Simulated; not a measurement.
# Optical spectrum of BP, level by level

How far do the settings move the optical read-outs of BP?

Method: DFT, PBE, plane-wave PAW, default files, scalar-relativistic, independent-particle optical response without local fields.

This is a report of a sequence of runs, with most program output left out.

## Step 1: Starting point

Symmetry: F-43m, No. 216, cubic system. Conventional cell: a = 4.538 Å, b = 4.538 Å, c = 4.538 Å, α = 90.00°, β = 90.00°, γ = 90.00°. P has 4 B at 1.97 Å nearest. Nearest to B lie 4 P at 1.97 Å. Farther neighbours are not listed.

## Step 2: Spectrum

The spectrum is a sum over vertical transitions between filled and empty bands at the fixed density, so many empty bands are needed.

File input.yaml:

```yaml
crystal:
  lattice:
    - [0.0, 2.269, 2.269]
    - [2.269, 0.0, 2.269]
    - [2.269, 2.269, 0.0]
  atoms:
    - { symbol: P, position: [0.75, 0.75, 0.75] }
    - { symbol: B, position: [0.0, 0.0, 0.0] }
kpoints:
  mp_grid: { grid: [8, 8, 8] }
scf:
  occupations: { method: fixed }
hamiltonian:
  xc: pbe
  pseudopotentials: { kind: paw }
output:
  optics:
    e_range: [0, 22]
    de: 0.05
    sigma: 0.15
    nscf_kmesh: { grid: [14, 14, 14] }
    bands: { spectra_wanted_up_to: 22 }
```

On the command line:

```bash
dft run input.yaml --threads 4 --pin off --max-ram 8192MiB --backend cpu --events-out ev --progress --plain --runs-dir out
```

Elapsed: 3.2 s, on 4 threads of Intel Xeon Platinum 8488C (Sapphire Rapids), shared host; peak memory 0.53 GiB; 11 s of CPU time.

This step gave:

```
electronic dielectric constant ε∞, mean over x, y and z (by symmetry where fewer were run)                                                          : 9.495
absorption onset, first axis (α over 10⁴ cm⁻¹, or the direct gap if that lies higher)                                                               : 3.404 eV
main peak of Im epsilon, first axis                                                                                                                 : 5.835 eV
photocurrent from vertical transitions in a film 500 nm thick on a perfect mirror (two passes), AM1.5G, no front reflection, all carriers collected : 0.5941 mA/cm²
least direct gap on the mesh                                                                                                                        : 3.404 eV
bands summed                                                                                                                                        : 19
spectra valid up to                                                                                                                                 : 31.30 eV
program's estimate of the k-sum error in Im epsilon                                                                                                 : 0.08 %
electrons in the f-sum                                                                                                                              : 7.047
```

The Im ε, any direction by photon energy; read off at these points:

```tsv
photon energy (eV)	Im ε, any direction
3.00	7.7e-5
3.50	1.97
4.00	4.91
4.50	7.28
5.00	11.0
5.50	23.1
5.85	46.5
6.00	37.3
6.50	18.9
7.00	12.4
7.50	9.20
8.00	7.49
8.50	6.05
9.00	4.73
9.50	3.68
10.00	2.92
10.50	2.59
11.00	2.39
11.50	1.89
12.00	1.75
12.50	1.47
13.00	1.22
13.50	1.08
14.00	0.962
14.50	0.844
15.00	0.727
15.50	0.661
16.00	0.581
16.50	0.487
17.00	0.426
17.50	0.391
18.00	0.354
18.50	0.321
19.00	0.301
19.50	0.278
20.00	0.271
20.50	0.237
21.00	0.187
21.50	0.169
22.00	0.166
```

The Im ε, any direction has its highest peak at 5.85 eV. 

## Step 3: Sum at the mesh points, 13×13×13

How good is the plain sum over mesh points?

Changes to input.yaml since step 2:

```diff
@@ -20,3 +20,4 @@
     sigma: 0.15
-    nscf_kmesh: { grid: [14, 14, 14] }
+    nscf_kmesh: { grid: [13, 13, 13] }
+    kdotp_interpolation: "off"
     bands: { spectra_wanted_up_to: 22 }
```

Wall time 1.6 s (4 threads); peak memory 0.35 GiB.

Numbers from this step:

- electronic dielectric constant ε∞, mean over x, y and z (by symmetry where fewer were run): 9.506
- spectra valid up to: 31.88 eV
- electrons in the f-sum: 7.049

The sum runs over mesh points 0.18 Å⁻¹ apart with no interpolation, so peaks are partly noise of the mesh and static values carry its error.

The Im ε has structure finer than the step of the table below, so its rows give means over 0.5 eV, whole bins alone (the curve runs from 0 to 22 eV). Peaks (eV: height): base run 5.85: 46.5; sum at the mesh points, 13×13×13 5.75: 45.1, 6.60: 34.5.

The runs together. Table of Im ε by photon energy; means over each step:

```tsv
photon energy (eV)	base run	sum at the mesh points, 13×13×13
2.5	0	0
3.0	0.0106	0.0363
3.5	1.92	1.66
4.0	4.91	5.28
4.5	7.33	7.96
5.0	11.1	10.4
5.5	25.5	29.7
6.0	36.2	25.3
6.5	18.7	27.0
7.0	12.5	14.2
7.5	9.26	7.25
8.0	7.49	5.00
8.5	6.01	5.61
9.0	4.73	6.52
9.5	3.69	4.62
10.0	2.95	2.75
10.5	2.59	1.52
11.0	2.34	2.16
11.5	1.90	2.19
12.0	1.73	2.23
12.5	1.48	1.27
13.0	1.22	1.12
13.5	1.08	1.03
14.0	0.961	1.01
14.5	0.845	0.910
15.0	0.732	0.717
15.5	0.657	0.649
16.0	0.580	0.459
16.5	0.490	0.602
17.0	0.427	0.415
17.5	0.391	0.475
18.0	0.354	0.251
18.5	0.322	0.352
19.0	0.302	0.258
19.5	0.280	0.320
20.0	0.270	0.241
20.5	0.239	0.250
21.0	0.191	0.229
21.5	0.170	0.160
```

ε∞ hardly moves (9.495 to 9.506) and the least direct gap stays at 3.40 eV, in 51 % of the base run's time.

## Step 4: Norm-conserving files

Against step 2, at the same geometry, the potentials and the cutoff change.

Another family of potentials for the same physics.

This step: DFT, PBE, plane waves, norm-conserving files, scalar-relativistic, independent-particle optical response without local fields.

input.yaml, the sections that differ from step 3:

```yaml
hamiltonian:
  xc: pbe
  pseudopotentials: { kind: nc }
output:
  optics:
    e_range: [0, 22]
    de: 0.05
    sigma: 0.15
    nscf_kmesh: { grid: [14, 14, 14] }
    bands: { spectra_wanted_up_to: 22 }
# crystal, kpoints, scf: as in step 3
```

The cutoff isn't typed and follows the default for these files.

It took 5.2 s on 4 threads; peak memory 0.56 GiB.

This step gave:

* electronic dielectric constant ε∞, mean over x, y and z (by symmetry where fewer were run): 9.483
* main peak of Im epsilon, first axis: 5.836 eV
* spectra valid up to: 31.30 eV
* electrons in the f-sum: 7.023

The Im ε has structure finer than the step of the table below, so its rows give means over 1 eV, whole bins alone (the curve runs from 0 to 22 eV). Peaks (eV: height): base run 5.8: 46.5; norm-conserving files 5.8: 46.5.

The runs together. The Im ε by photon energy; means over each step:

```tsv
photon energy (eV)	base run	norm-conserving files
2	0	0
3	0.216	0.216
4	4.86	4.86
5	12.0	12.0
6	31.5	31.5
7	13.0	13.0
8	7.53	7.52
9	4.76	4.75
10	3.01	3.01
11	2.29	2.29
12	1.71	1.71
13	1.24	1.24
14	0.961	0.963
15	0.739	0.742
16	0.578	0.582
17	0.430	0.432
18	0.355	0.358
19	0.301	0.304
20	0.266	0.269
21	0.195	0.195
```

ε∞ hardly moves (9.495 to 9.483), the least direct gap stays at 3.40 eV, the onset stays at 3.40 eV and the main peak stays at 5.84 eV, at 1.6 times the base run's time.

## Step 5: Runs side by side

Times are for 4 threads of Intel Xeon Platinum 8488C (Sapphire Rapids), shared host. The runs compared:

```tsv
no.	run	electronic dielectric constant ε∞, mean over x, y and z (by symmetry where fewer were run)	least direct gap on the mesh (eV)	time	memory (GiB)
1	spectrum	9.495	3.404	3.2 s	0.53
2	sum at the mesh points, 13×13×13 (k not converged)	9.506	3.404	1.6 s	0.35
3	norm-conserving files	9.483	3.404	5.2 s	0.56
```

## Step 6: Outcome

| Property | Result |
| --- | --- |
| electronic dielectric constant ε∞, mean over x, y and z (by symmetry where fewer were run) (independent particles) | 9.49 |
| absorption onset, first axis (α over 10⁴ cm⁻¹, or the direct gap if that lies higher) | 3.40 eV |
| main peak of Im epsilon, first axis | 5.84 eV |
| photocurrent from vertical transitions in a film 500 nm thick on a perfect mirror (two passes), AM1.5G, no front reflection, all carriers collected | 0.594 mA/cm² |

In words: ε∞ changes by under 1 % in “sum at the mesh points, 13×13×13” and “norm-conserving files”. Lines 0.15 eV wide carry a tail of absorption under the direct gap, past the threshold already at 3.29 eV. Excitons and phonon-assisted transitions are missing, and so are local fields; PBE gaps are as a rule too small, which pulls the onset down and ε∞ up. In the base run ε includes the program's bounded estimate of what the bands above those summed add.

[Logs are printed without paths, hosts, clocks, repeated set-up lines and the standing remarks that a program may print on its own settings, such as how far it seeks lower states.]

[Hosts, paths, dates, database ids (printed as entryN), source tags and the programs' standing remarks are cut or masked in the printed files.]
